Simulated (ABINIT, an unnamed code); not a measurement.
# CsH (Pm-3m): one start, several treatments of the self-energy, part 2 of 2

Aim: compare treatments of exchange, screening and correlation for the gap of CsH (Pm-3m).

ABINIT 10.8.3.22 (patched build); LDA and many-body steps on it, plane waves. Known limits of the many-body steps: not at the basis limit; no spin-orbit coupling; coarse k mesh.

So far. Step 5 (G0W0, von der Linden-Horsch plasmon pole): Against G0W0 in ABINIT (4×4×4 mesh, 41 bands, screening to 114.3 eV, Godby-Needs plasmon pole), the gap moves by +0.082 eV. Step 6 (G0W0, Engel-Farid plasmon pole): Against G0W0 in ABINIT (4×4×4 mesh, 41 bands, screening to 114.3 eV, Godby-Needs plasmon pole), the gap moves by −0.066 eV.

**7. One-shot COHSEX**

This step: one-shot COHSEX on LDA, plane waves, norm-conserving pseudopotentials.

File run.abi:

```
acell 3*1.0 Angstrom
rprim 
  3.818408540000 0.000000000000 0.000000000000
  0.000000000000 3.818408540000 0.000000000000
  0.000000000000 0.000000000000 3.818408540000
ntypat 2
znucl 55 1
natom 2
typat 1 2
xred 
  0.000000000000 0.000000000000 0.000000000000
  0.500000000000 0.500000000000 0.500000000000
pp_dirpath "pseudos"
pseudos "Cs.upf, H.upf"
ecut 31
ngkpt 4 4 4
nshiftk 1
shiftk 0 0 0
kptopt 1
chksymbreak 0
istwfk *1
occopt 1
irdwfk 1
optdriver 4
nband 41
gwcalctyp 7
ecutsigx 31
symsigma 1
nkptgw 3
kptgw 
  0.5000000000 0.5000000000 0.5000000000
  0.5000000000 0.0000000000 0.0000000000
  0.0000000000 0.0000000000 0.0000000000
bdgw 
  2 8
  3 7
  2 7
ecuteps 4.2
irdscr 1
indata_prefix "in"
outdata_prefix "out"
tmpdata_prefix "tmp"
```

Command:

```console
$ abinit run.abi > log
```

Numbers of over 12 decimals in the logs are rounded to 6 here.

The log of the run:

```text
.Version 10.8.3.22 of ABINIT. v10.8.2 released Aug 2026.

 Symmetries : space group Pm -3 m (#221); Bravais cP (primitive cubic)
[... echo of the input left out ...]
== DATASET  1 ==================================================================
-   mpi_nproc: 1, omp_nthreads: -1 (-1 if OMP is not activated)

--- !DatasetInfo
iteration_state: {dtset: 1, }
dimensions: {natom: 2, nkpt: 10, mband: 41, nsppol: 1, nspinor: 1, nspden: 1, mpw: 3136, }
cutoff_energies: {ecut:  31.0, pawecutdg:  -1.0, }
[...]
Band     E0 <VxcDFT>   SigX SigC(E0)      Z dSigC/dE  Sig(E)    E-E0       E
[...]
6   5.759  -8.498  -3.789  -4.546   1.000   0.000  -8.335   0.163   5.922
        7   5.759  -8.498  -3.789  -4.546   1.000   0.000  -8.335   0.163   5.922

== END DATASET(S) ==============================================================
================================================================================

 -outvars: echo values of variables after computation  --------
           etotal      0.0000000000E+00
            nband          41
             nkpt          10
          spgroup         221
 [... the other variables as echoed above ...]

 Calculation completed.
```

Numbers from this step:

| Property | Result |
| --- | --- |
| quasiparticle gap on the points computed | 5.159 eV |
| starting gap on the mesh | 2.297 eV |
| k of the valence top | 0.5, 0.5, 0.5 |
| k of the conduction bottom | 0.5, 0, 0 |
| least direct quasiparticle gap on the computed points | 5.377 eV |

Against G0W0 in ABINIT (4×4×4 mesh, 41 bands, screening to 114.3 eV, Godby-Needs plasmon pole), the gap moves by +0.898 eV.

**8. One-shot Hartree-Fock**

This step: one-shot Hartree-Fock on LDA, plane waves, norm-conserving pseudopotentials.

run.abi, as its differences from that of step 7:

```diff
@@ -24,4 +24,4 @@
 optdriver 4
-nband 41
-gwcalctyp 7
+nband 9
+gwcalctyp 5
 ecutsigx 31
@@ -37,4 +37,4 @@
   2 7
-ecuteps 4.2
-irdscr 1
+ixc_sigma 40
+fftgw 31
 indata_prefix "in"
```

Command:

```console
$ abinit run.abi > log
```

The log of the run:

```text
.Version 10.8.3.22 of ABINIT. v10.8.2 released Aug 2026.

 Symmetries : space group Pm -3 m (#221); Bravais cP (primitive cubic)
[... echo of the input left out ...]
== DATASET  1 ==================================================================
-   mpi_nproc: 1, omp_nthreads: -1 (-1 if OMP is not activated)

--- !DatasetInfo
iteration_state: {dtset: 1, }
dimensions: {natom: 2, nkpt: 10, mband: 9, nsppol: 1, nspinor: 1, nspden: 1, mpw: 3136, }
cutoff_energies: {ecut:  31.0, pawecutdg:  -1.0, }
[...]
Band     E0 <VxcDFT>   SigX SigC(E0)      Z dSigC/dE  Sig(E)    E-E0       E
[...]
6   5.759  -8.498  -3.789   0.000   1.000   0.000  -3.789   4.709  10.467
        7   5.759  -8.498  -3.789   0.000   1.000   0.000  -3.789   4.709  10.467

== END DATASET(S) ==============================================================
================================================================================

 -outvars: echo values of variables after computation  --------
           etotal      0.0000000000E+00
            nband           9
             nkpt          10
          spgroup         221
 [... the other variables as echoed above ...]

 Calculation completed.
```

This step gave:

```yaml
quasiparticle_gap_on_the_points_computed: 9.672 eV
starting_gap_on_the_mesh: 2.297 eV
k_of_the_valence_top: 0.5, 0.5, 0.5
k_of_the_conduction_bottom: 0.5, 0, 0
least_direct_quasiparticle_gap_on_the_computed_points: 9.675 eV
```

Against G0W0 in ABINIT (4×4×4 mesh, 41 bands, screening to 114.3 eV, Godby-Needs plasmon pole), the gap moves by +5.411 eV.

**9. Screening, 4×4×4 mesh, 41 bands, screening to 114.3 eV**

This step: RPA screening on LDA, plane waves, norm-conserving pseudopotentials.

run.abi, as its differences from that of step 8:

```diff
@@ -23,18 +23,14 @@
 irdwfk 1
-optdriver 4
-nband 9
-gwcalctyp 5
-ecutsigx 31
-symsigma 1
-nkptgw 3
-kptgw 
-  0.5000000000 0.5000000000 0.5000000000
-  0.5000000000 0.0000000000 0.0000000000
-  0.0000000000 0.0000000000 0.0000000000
-bdgw 
-  2 8
-  3 7
-  2 7
-ixc_sigma 40
-fftgw 31
+optdriver 3
+nband 41
+ecuteps 4.2
+inclvkb 2
+awtr 1
+symchi 1
+gwcalctyp 2
+nfreqre 16
+freqremax 40 eV
+nfreqim 8
+spmeth 1
+nomegasf 120
 indata_prefix "in"
```

Command:

```console
$ abinit run.abi > log
```

The log of the run:

```text
.Version 10.8.3.22 of ABINIT. v10.8.2 released Aug 2026.

 Symmetries : space group Pm -3 m (#221); Bravais cP (primitive cubic)
[... echo of the input left out ...]
== DATASET  1 ==================================================================
-   mpi_nproc: 1, omp_nthreads: -1 (-1 if OMP is not activated)

--- !DatasetInfo
iteration_state: {dtset: 1, }
dimensions: {natom: 2, nkpt: 10, mband: 41, nsppol: 1, nspinor: 1, nspden: 1, mpw: 3136, }
cutoff_energies: {ecut:  31.0, pawecutdg:  -1.0, }
electrons: {nelect:   1.00000000E+01, charge:   0.00000000E+00, occopt:   1.00000000E+00, tsmear:   1.00000000E-02, }

 SCREENING: Calculation of the susceptibility and dielectric matrices

 Based on a program developped by R.W. Godby, V. Olevano, G. Onida, and L. Reining.
 Incorporated in ABINIT by V. Olevano, G.-M. Rignanese, and M. Torrent.
.Using double precision arithmetic ; gwpc =  8

[... cell and pseudopotentials left out ...]
--------------------------------------------------------------------------------

 ==== K-mesh for the wavefunctions ====
 Number of points in the irreducible wedge :    10
[... list of points left out ...]
 Together with 48 symmetry operations and time-reversal symmetry
 yields    64 points in the full Brillouin Zone.

 ==== Q-mesh for the screening function ====
 Number of points in the irreducible wedge :    10
[... list of points left out ...]
 Together with 48 symmetry operations and time-reversal symmetry
 yields    64 points in the full Brillouin Zone.

 setmesh: FFT mesh size selected  =    25x   25x   25
          total number of points  =        15625

 vcoul_init : cutoff-mode = AUXILIARY_FUNCTION
 q-points for optical limit:   1
     1)      0.000010    0.000020    0.000030

- screening: taking advantage of time-reversal symmetry
- Maximum band index for partially occupied states nbvw = 5
- Remaining bands to be divided among processors   nbcw = 36
- Number of bands treated by each node ~36

 Number of electrons calculated from density =   10.0000; Expected =   10.0000
 average of density, n =  0.026617
 r_s =    2.0777
 omega_plasma =   15.7374 [eV]

 calculating chi0 at frequencies [eV] :
  1    0.000000E+00    0.000000E+00
  2    2.666667E+00    0.000000E+00
  3    5.333333E+00    0.000000E+00
[...]
23    0.000000E+00    4.008049E+01
 24    0.000000E+00    5.643376E+01

--------------------------------------------------------------------------------
  q-point number  1        q = ( 0.000000, 0.000000, 0.000000) [r.l.u.]
--------------------------------------------------------------------------------
[... chi0 elements left out ...]
  [... further frequencies ...]

 No. of calculated frequencies >  15, stop printing
 For q-point:  0.000010 0.000020 0.000030
  dielectric constant =   3.8429
  dielectric constant without local fields =   4.3688

  Average fulfillment of the sum rule on Im[epsilon] for q-point    1 :     68.06  [%]
[... wings left out ...]
  q-point number  2        q = ( 0.250000, 0.000000, 0.000000) [r.l.u.]
--------------------------------------------------------------------------------
[... chi0 elements left out ...]
  [... further frequencies ...]

 No. of calculated frequencies >  15, stop printing
  Average fulfillment of the sum rule on Im[epsilon] for q-point    2 :     94.16  [%]

 [... 8 further q-points ...]
```

This step gave:

```yaml
eps_infinity_with_local_fields_on_this_mesh_along_the_program_s_q_direction: 3.843
the_same_without_local_fields: 4.369
plasma_frequency: 15.74 eV
plane_waves_in_the_screening_matrix: 171
```

**10. G0W0, contour deformation**

This step: G0W0 on LDA, plane waves, norm-conserving pseudopotentials.

run.abi, as its differences from that of step 9:

```diff
@@ -23,14 +23,18 @@
 irdwfk 1
-optdriver 3
+optdriver 4
 nband 41
+gwcalctyp 2
+ecutsigx 31
+symsigma 1
+nkptgw 3
+kptgw 
+  0.5000000000 0.5000000000 0.5000000000
+  0.5000000000 0.0000000000 0.0000000000
+  0.0000000000 0.0000000000 0.0000000000
+bdgw 
+  2 8
+  3 7
+  2 7
 ecuteps 4.2
-inclvkb 2
-awtr 1
-symchi 1
-gwcalctyp 2
-nfreqre 16
-freqremax 40 eV
-nfreqim 8
-spmeth 1
-nomegasf 120
+irdscr 1
 indata_prefix "in"
```

Command:

```console
$ abinit run.abi > log
```

The log of the run:

```text
.Version 10.8.3.22 of ABINIT. v10.8.2 released Aug 2026.

 Symmetries : space group Pm -3 m (#221); Bravais cP (primitive cubic)
[... echo of the input left out ...]
== DATASET  1 ==================================================================
-   mpi_nproc: 1, omp_nthreads: -1 (-1 if OMP is not activated)

--- !DatasetInfo
iteration_state: {dtset: 1, }
dimensions: {natom: 2, nkpt: 10, mband: 41, nsppol: 1, nspinor: 1, nspden: 1, mpw: 3136, }
cutoff_energies: {ecut:  31.0, pawecutdg:  -1.0, }
[...]
Band     E0 <VxcDFT>   SigX SigC(E0)      Z dSigC/dE  Sig(E)    E-E0       E
[...]
7   5.759  -8.498  -3.789  -3.276   0.782  -0.278  -7.377   1.120   6.879
        7   0.000   0.000   0.000   0.001   0.000   0.000   0.001   0.001   0.001

== END DATASET(S) ==============================================================
================================================================================

 -outvars: echo values of variables after computation  --------
           etotal      0.0000000000E+00
            nband          41
             nkpt          10
          spgroup         221
 [... the other variables as echoed above ...]

 Calculation completed.
```

This step gave:

- G0W0 gap on the points computed: 4.097 eV
- starting gap on the mesh: 2.297 eV
- k of the valence top: 0.5, 0.5, 0.5
- k of the conduction bottom: 0.5, 0, 0
- least direct G0W0 gap on the computed points: 4.253 eV

Against G0W0 in ABINIT (4×4×4 mesh, 41 bands, screening to 114.3 eV, Godby-Needs plasmon pole), the gap moves by −0.164 eV.

**11. The runs together**

```tsv
run	mesh	bands	screening cutoff (eV)	DFT gap (eV)	gap on the mesh (eV)	direct (eV)	ε∞ used
G0W0, Godby-Needs plasmon pole	4×4×4	41	114.3	2.297	4.261	4.402	3.83
G0W0, von der Linden-Horsch plasmon pole	4×4×4	41	114.3	2.297	4.343	4.483	3.83
G0W0, Engel-Farid plasmon pole	4×4×4	41	114.3	2.297	4.195	4.349	3.83
one-shot COHSEX	4×4×4	41	114.3	2.297	5.159	5.377	3.83
one-shot Hartree-Fock	4×4×4	-	-	2.297	9.672	9.675	-
G0W0, contour deformation	4×4×4	41	114.3	2.297	4.097	4.253	3.84
```

**12. Results**

```yaml
g0w0_godby_needs_plasmon_pole: 4.261 eV
g0w0_von_der_linden_horsch_plasmon_pole: 4.343 eV
g0w0_engel_farid_plasmon_pole: 4.195 eV
one_shot_cohsex: 5.159 eV
one_shot_hartree_fock: 9.672 eV
g0w0_contour_deformation: 4.097 eV
known_limits: not at the basis limit; no spin-orbit coupling; coarse k mesh
```

G0W0, von der Linden-Horsch plasmon pole: +0.082 eV against G0W0, Godby-Needs plasmon pole. G0W0, Engel-Farid plasmon pole: −0.066 eV against G0W0, Godby-Needs plasmon pole. One-shot COHSEX: +0.898 eV against G0W0, Godby-Needs plasmon pole. One-shot Hartree-Fock: +5.411 eV against G0W0, Godby-Needs plasmon pole. G0W0, contour deformation: −0.164 eV against G0W0, Godby-Needs plasmon pole. Bare exchange alone opens the gap to 9.67 eV; against G0W0, correlation takes back 5.41 eV. Static COHSEX lies above G0W0: it lacks the factor Z and overstates the Coulomb hole of the filled states. Bands and cutoff are finite, so the gap is not at the basis limit. The miss can reach some tenths of an eV and take either sign; the mesh is an error of its own. In the G0W0 runs levels were corrected at 3 k points alone, so a gap called «on the mesh» is the least over those, and an edge elsewhere would be missed. The 4×4×4 mesh is coarse for this cell, which bears on the long-range parts of exchange and screening. The many-body steps are scalar-relativistic: spin-orbit coupling is not in them.

[Paths, hosts, dates, memory and timing lines, banners, echoed tables and standing remarks are left out of the program output.]

[Logs are printed without paths, hosts, clocks, repeated set-up lines and the standing remarks that a program may print on its own settings, such as how far it seeks lower states.]

[Runs of the session that timed out or met a known fault of the program may be left out.]

[Hosts, paths, dates, database ids (printed as entryN), source tags and the programs' standing remarks are cut or masked in the printed files.]

[G0W0 gaps are taken among the corrected bands and points alone; a level outside them can change the order at an edge.]

[Where the unnamed code stands beside ABINIT at settings called matched, ABINIT's density can come from a denser mesh and the files from another edition; pairs whose starting gaps differed by over 0.03 eV were left out, so agreement reads better than it is.]
